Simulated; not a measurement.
# Si7Ge (P-43m) as a reference phase

Aim: the relaxed structure and energy per atom of Si7Ge (P-43m), a reference for formation energies.

Main program and level: unnamed code; plane-wave PAW DFT, PBEsol; relaxation of a reference phase for chemical potentials; PAW set soft_1.

### Step 1. The starting structure

The structure is cubic, space group P-43m (No. 215). Conventional cell: a = 5.465 Å, b = 5.465 Å, c = 5.465 Å, α = 90.00°, β = 90.00°, γ = 90.00°. Si has 3 Si at 2.36 Å and 1 Ge at 2.39 Å nearest. Si has 4 Si at 2.36 Å nearest. Ge has 4 Si at 2.39 Å nearest. Farther neighbours are not listed.

### Step 2. Reference phase

Cell and atoms are relaxed together, until forces and stress fall under their thresholds.

Contents of pbesol/input.yaml:

```yaml
crystal:
  lattice:
    - [5.4653951, 0.0, 0.0]
    - [0.0, 5.4653951, 0.0]
    - [0.0, 0.0, 5.4653951]
  atoms:
    - { symbol: Si, position: [0.25261521, 0.25261521, 0.25261521] }
    - { symbol: Si, position: [0.0, 0.5, 0.5] }
    - { symbol: Si, position: [0.5, 0.5, 0.0] }
    - { symbol: Si, position: [0.5, 0.0, 0.5] }
    - { symbol: Si, position: [0.74738479, 0.25261521, 0.74738479] }
    - { symbol: Si, position: [0.74738479, 0.74738479, 0.25261521] }
    - { symbol: Si, position: [0.25261521, 0.74738479, 0.74738479] }
    - { symbol: Ge, position: [0.0, 0.0, 0.0] }
basis:
  ecutwfc: 420
  xc_grid: 2
hamiltonian:
  xc: pbesol
  pseudopotentials: { kind: paw, paw: { folder: soft_1 }, xc_functional: pbe }
kpoints:
  mp_grid: { grid: [5, 5, 5] }
scf:
  occupations: { method: fermi_dirac, width: 0.01 }
  max_iter: 150
output:
  forces: true
  stress: true
relax:
  f_tol: 0.01
  max_steps: 60
  cell: {}
checkpoint:
  write: "../pbesol.run"
  compress: false
  write_wavefunctions: false
  write_every: 100000
```

The run is started by

```sh
dft run input.yaml --threads 4 --pin off --max-ram 6594MiB --backend cpu --events-out ev --progress --plain --runs-dir out
```

Numbers of over 12 decimals in the logs are rounded to 6 here.

The log of the run:

```text
[... repeated set-up lines and file paths are left out, and long positions are rounded to six places ...]
Engine: dft, x86_64-unknown-linux-gnu
Pseudopotentials: kind: paw
Pseudopotential: Si, paw, valence charge 4, recommended cutoff 420 eV (normal), soft_1/Si.paw
Pseudopotential: Ge, paw, valence charge 14, recommended cutoff 420 eV (normal), soft_1/Ge.paw
Functional definition: PBEsol
  exchange = pbesol_x
  correlation = pbesol_c
Crystal: 8 atoms, lattice volume = 163.254 Å³
Basis set: ecut = 420 eV, 3191 PW (Γ), exchange–correlation on 80×80×80 points (8 copies of the dense FFT grid, shifted against one another)
Bands: 29, of which v1, the nominal top of the filled ones, is band 21 counted from 1 (20 counted from 0)
Symmetry: 24 space group operations
Space group: P-43m (ITA 215), of the structure as read, at distance tolerance 5.5e-5 Å
k-points: 10 of 125 (time reversal used)
Non-local potential: Si, projectors of the file, l = 0: 2, l = 1: 2, l = 2: 1
Non-local potential: Ge, projectors of the file, l = 0: 2, l = 1: 2, l = 2: 3, l = 3: 1
PAW form: soft (Blöchl's): semilocal exchange-correlation on the pseudo side does not see the compensation charge
PAW frozen core: Si, regenerated for the run's functional, and the local potential with it (the file was generated under x = pbe(κ = 0.804, μ = 0.219515), c = pbe(β = 0.066725))
PAW frozen core: Ge, regenerated for the run's functional, and the local potential with it (the file was generated under x = pbe(κ = 0.804, μ = 0.219515), c = pbe(β = 0.066725))
PAW one-centre angular grid: Si, 110 points (default); XC on 64 Gauss nodes
PAW one-centre angular grid: Ge, 590 points (default); XC on 64 Gauss nodes
Initial density: superposition of atomic densities (chi_scale 0.1, normalization cell, long waves kept (reshape's long-wave potential 0.01 eV rms))
Initial wavefunctions: pseudopotential atomic-orbital guess
Functional: x = pbesol(κ = 0.804, μ = 0.123457), c = pbesol(β = 0.046)
SCF iter   1: F=—  HF=-8604.721595 eV  |F-HF|=—  |Δ(HF+E_count)|=         —  Δρ=4.46e-2  dr2=2.91e0  ethr=3.10e-3  ⟨swp⟩=7.9  Hψ=1602  notcnv=0
preconditioner: auto → Resta (q_TF=auto, 2.176 Å⁻¹)  ε∞=5.2  [insulator: Δε(μ)=0.595 eV  Ē_g=8.032 eV  σ=0.010 eV  W_gap=1.00  n_scr=26 (ndim 8)  ℏωp=16.4 eV  f_vac=0.000  D(μ)=0.00/eV (n_scr^D=0)  ε∞_Penn≈5.2]
SCF iter   2: F=—  HF=-8604.178551 eV  |F-HF|=—  |Δ(HF+E_count)|=   5.43e-1  Δρ=2.56e-2  dr2=9.95e-1  ethr=3.10e-3  ⟨swp⟩=2.0  Hψ=423  notcnv=0  defer=23
SCF iter   3: F=—  HF=-8603.927494 eV  |F-HF|=—  |Δ(HF+E_count)|=   2.51e-1  Δρ=2.76e-3  dr2=1.24e-2  ethr=2.37e-3  ⟨swp⟩=2.9  Hψ=505  notcnv=0  defer=24
SCF iter   4: F=—  HF=-8603.916931 eV  |F-HF|=—  |Δ(HF+E_count)|=   1.06e-2  Δρ=1.61e-3  dr2=4.67e-3  ethr=2.95e-5  ⟨swp⟩=2.8  Hψ=554  notcnv=0  defer=26
SCF iter   5: F=—  HF=-8603.919210 eV  |F-HF|=—  |Δ(HF+E_count)|=   2.28e-3  Δρ=3.93e-4  dr2=3.52e-4  ethr=1.11e-5  ⟨swp⟩=3.0  Hψ=515  notcnv=0  defer=26
SCF iter   6: F=—  HF=-8603.919533 eV  |F-HF|=—  |Δ(HF+E_count)|=   3.23e-4  Δρ=5.86e-5  dr2=5.70e-6  ethr=8.38e-7  ⟨swp⟩=2.0  Hψ=475  notcnv=0  defer=26
SCF iter   7: F=—  HF=-8603.919595 eV  |F-HF|=—  |Δ(HF+E_count)|=   6.23e-5  Δρ=6.56e-6  dr2=4.31e-8  ethr=2.38e-10  ⟨swp⟩=4.0  Hψ=1253  notcnv=0
SCF iter   8: F=-8603.919595 eV  HF=-8603.919595 eV  |F-HF|=5.77e-10  |Δ(HF+E_count)|=   1.37e-7  Δρ=9.18e-7  dr2=1.12e-9  ethr=1.03e-10  ⟨swp⟩=2.2  Hψ=935  notcnv=0
SCF 1 converged in 8 iterations: F = -8603.919595 eV  dr2 = 1.12e-9
  greatest PAW one-centre occupation: 0.998 electrons in one spin orbital (limit 2), on the Ge atom at site 7 (counted from 0), in its partial waves of l = 2
relax step   1: F+E_penalty+E_count = -8603.91959511 eV  Δ(F+E_penalty+E_count) = +0.000e0 eV  max|allowed force component| = 1.664e-3 eV/Å  Δτ_max = 0.0000 Å  P = -0.318 GPa  Ω = 163.254 Å³  (8 SCF iters, dr2 threshold 1.00e-7 eV, accepted)
[... the SCF cycles and remarks between the steps are left out from here to the last step ...]
relax step   2: F+E_penalty+E_count = -8603.92016880 eV  Δ(F+E_penalty+E_count) = -5.737e-4 eV  max|allowed force component| = 1.089e-3 eV/Å  Δτ_max = 0.0003 Å  P = -0.060 GPa  Ω = 162.787 Å³  energy of the carried Pulay correction = +2.042e-5 eV  (4 SCF iters, dr2 threshold 2.53e-7 eV, accepted)
relax step   3: F+E_penalty+E_count = -8603.92019427 eV  Δ(F+E_penalty+E_count) = -2.547e-5 eV  max|allowed force component| = 3.580e-4 eV/Å  Δτ_max = 0.0001 Å  P = +0.001 GPa  Ω = 162.678 Å³  energy of the carried Pulay correction = +2.518e-5 eV  (4 SCF iters, dr2 threshold 9.04e-9 eV, accepted)
Initial wavefunctions: pseudopotential atomic-orbital guess (no wavefunctions were taken with the density)
iter 1 solved again at ethr=3.17e-7 eV; its pass at ethr=3.10e-3 eV (dr2=1.33e-4 eV) is discarded
SCF iter   1: F=—  HF=-8603.920110 eV  |F-HF|=—  |Δ(HF+E_count)|=         —  Δρ=2.91e-6  dr2=1.12e-8  ethr=3.17e-7  ⟨swp⟩=3.7  Hψ=2438  notcnv=0
eigensolver tolerance schedule: the retry pair's looser diagonalisation over-reported the residual by 11888.02 of it (diagonalisation noise at an unbounded share of the residual, at the tolerance the schedule requests for it); [...]
SCF iter   2: F=—  HF=-8603.920158 eV  |F-HF|=—  |Δ(HF+E_count)|=   4.78e-5  Δρ=1.75e-6  dr2=3.98e-9  ethr=2.67e-11  ⟨swp⟩=3.8  Hψ=683  notcnv=0
SCF iter   3: F=—  HF=-8603.920158 eV  |F-HF|=—  |Δ(HF+E_count)|=   3.17e-9  Δρ=7.34e-7  dr2=9.70e-10  ethr=9.48e-12  ⟨swp⟩=1.9  Hψ=421  notcnv=0
SCF iter   4: F=-8603.920158 eV  HF=-8603.920158 eV  |F-HF|=3.09e-11  |Δ(HF+E_count)|=  9.13e-10  Δρ=2.66e-7  dr2=7.40e-11  ethr=1.00e-12  ⟨swp⟩=3.9  Hψ=1116  notcnv=0
SCF 4 converged in 4 iterations: F = -8603.920158 eV  dr2 = 7.40e-11
relax step   4: F+E_penalty+E_count = -8603.92015791 eV  Δ(F+E_penalty+E_count) = +3.636e-5 eV  max|allowed force component| = 3.529e-4 eV/Å  Δτ_max = 0.0000 Å  P = +0.001 GPa  Ω = 162.678 Å³  stress off target by 6.40e-4 GPa  SCF on the basis re-selected at this cell (its energy is not comparable with the rows above)  (4 SCF iters)
basis re-selected at this cell: Δ(F+E_penalty+E_count) = +3.636e-5 eV, ΔP = +0.000 GPa vs the last step (what re-selecting the basis moved, of the pressure what is left beyond the Pulay correction that the steps carried, after the strain that the cell walked [...]
SCF converged after 4 iterations
Free energy (F): -8603.920158 eV
Harris-Foulkes:  -8603.920158 eV  (|F-HF|=3.09e-11)
Internal energy: -8603.920158 eV  (E = F + TS)
E sigma→0 (E₀):  -8603.920158 eV
Fermi energy:    6.624418 eV
--- Per-component energies (eV) ---
  E_band       = -134.373721
  E_kinetic    = 376.370355
  E_local      = -2977.882537  (includes V_loc(G=0)·N_el)
  E_nonlocal   = 380.211323
  E_hartree    = 1395.117831
  E_xc         = -462.107433
  E_vxc        = -399.310825  (∫ρ·V_xc dr)
  E_paw        = -5457.224104  (= ΣΔE_a)
  E_vpaw       = -303.997649  (= ΣTr[D̂ρ^β])
  E_aug_tail   = 0.000287  (compensation charges beyond the density's cutoff)
  E_ewald      = -1859.544742
  E_core_change = 1.138863  (= ΣΔE_core)
  E_smearing   = -0.000000  (= −TS)
  E_closure    = 0.000000  (closes the sum)
  Σ components = -8603.920158   (vs F -8603.920158, Δ=0.00e0)
--- Forces (eV/Å), atoms counted from 1 ---
  atom   1  Si    -0.00035291    -0.00035291    -0.00035291
  atom   2  Si    -0.00000000     0.00000000     0.00000000
  atom   3  Si     0.00000000     0.00000000     0.00000000
  atom   4  Si    -0.00000000    -0.00000000     0.00000000
  atom   5  Si     0.00035291    -0.00035291     0.00035291
  atom   6  Si     0.00035291     0.00035291    -0.00035291
  atom   7  Si    -0.00035291     0.00035291     0.00035291
  atom   8  Ge    -0.00000000     0.00000000    -0.00000000
  max |Σ_I F_I| component: 2.53e-17 eV/Å
--- Stress (GPa, compression-positive) ---
        0.000640       0.000000       0.000000
        0.000000       0.000640      -0.000000
        0.000000       0.000000       0.000640
  P = ⅓ Tr σ = 0.0006 GPa (0.006 kbar)
--- Relaxed structure (3 steps of the walk, 3 accepted, 1 SCFs on fresh bases) ---
  F+E_penalty+E_count = -8603.92015791 eV   max|allowed force component| = 3.529e-4 eV/Å   (the final SCF, on the basis selected at the relaxed cell)
  cell:  # Å, volume = 162.6781 Å³
    - [5.458958, 0, 0]
    - [0, 5.458958, 0]
    - [0, 0, 5.458958]
  atoms:
    - { symbol: Si, position: [0.252598, 0.252598, 0.252598] }
    - { symbol: Si, position: [0, 0.5, 0.5] }
    - { symbol: Si, position: [0.5, 0.5, 0] }
    - { symbol: Si, position: [0.5, 0, 0.5] }
    - { symbol: Si, position: [0.747402, 0.252598, 0.747402] }
    - { symbol: Si, position: [0.747402, 0.747402, 0.252598] }
    - { symbol: Si, position: [0.252598, 0.747402, 0.747402] }
    - { symbol: Ge, position: [0, 0, 0] }
```

Elapsed: 3.2 s, on 4 threads of Intel Xeon Platinum 8375C at 2.90GHz (Ice Lake), shared host; peak memory 0.5 GiB; 11 s of CPU time.

Step by step:

```tsv
step	energy less that of the first step (eV)	largest force component (eV/Å)	pressure (GPa)	volume (Å³)
1	0.0000	0.0017	-0.32	163.25
2	-0.0006	0.0011	-0.06	162.79
3	-0.0006	0.0004	0.00	162.68
4*	-0.0006	0.0004	0.00	162.68
```

Relaxation steps marked * repeat the geometry before them on a plane-wave basis chosen anew for their cell, so energy and pressure can jump there.

The run keeps the 24 symmetry operations that it works with, so distortions that break them were not tested.

```tsv
conventional cell, symmetrised	before	after	change
a (Å)	5.465	5.459	-0.1 %
b (Å)	5.465	5.459	-0.1 %
c (Å)	5.465	5.459	-0.1 %
volume (Å³/atom)	20.41	20.33	-0.4 %
```

Final coordinates:

```xyz
8
Lattice="5.4590 0.0000 0.0000 0.0000 5.4590 0.0000 0.0000 0.0000 5.4590" Properties=species:S:1:pos:R:3 pbc="T T T"
Si    1.3789    1.3789    1.3789
Si    0.0000    2.7295    2.7295
Si    2.7295    2.7295    0.0000
Si    2.7295    0.0000    2.7295
Si    4.0800    1.3789    4.0800
Si    4.0800    4.0800    1.3789
Si    1.3789    4.0800    4.0800
Ge    0.0000    0.0000    0.0000
```

This step gave:

| Quantity | Value |
| --- | --- |
| energy per atom on the program's zero | -1075.4900 eV |

The cell shrank by 0.4 % in volume.

### Step 3. Summary of results

```
formation energy from Si (diamond) and Ge (diamond) : 0.005 eV/atom
volume per atom, start and end                      : 20.41 and 20.33 Å³
cell vectors at the end, lengths                    : 5.459, 5.459, 5.459 Å
```

In words: The cell shrank by 0.4 % in volume. The energy per atom is on the program's own zero and has a meaning only in differences between runs alike.

[Logs are printed without paths, hosts, clocks, repeated set-up lines and the standing remarks that a program may print on its own settings, such as how far it seeks lower states.]

[Elemental Th, Pa, Ac and Ra were run at their measured lattice, without relaxation.]

[Hosts, paths, dates, database ids (printed as entryN), source tags and the programs' standing remarks are cut or masked in the printed files.]
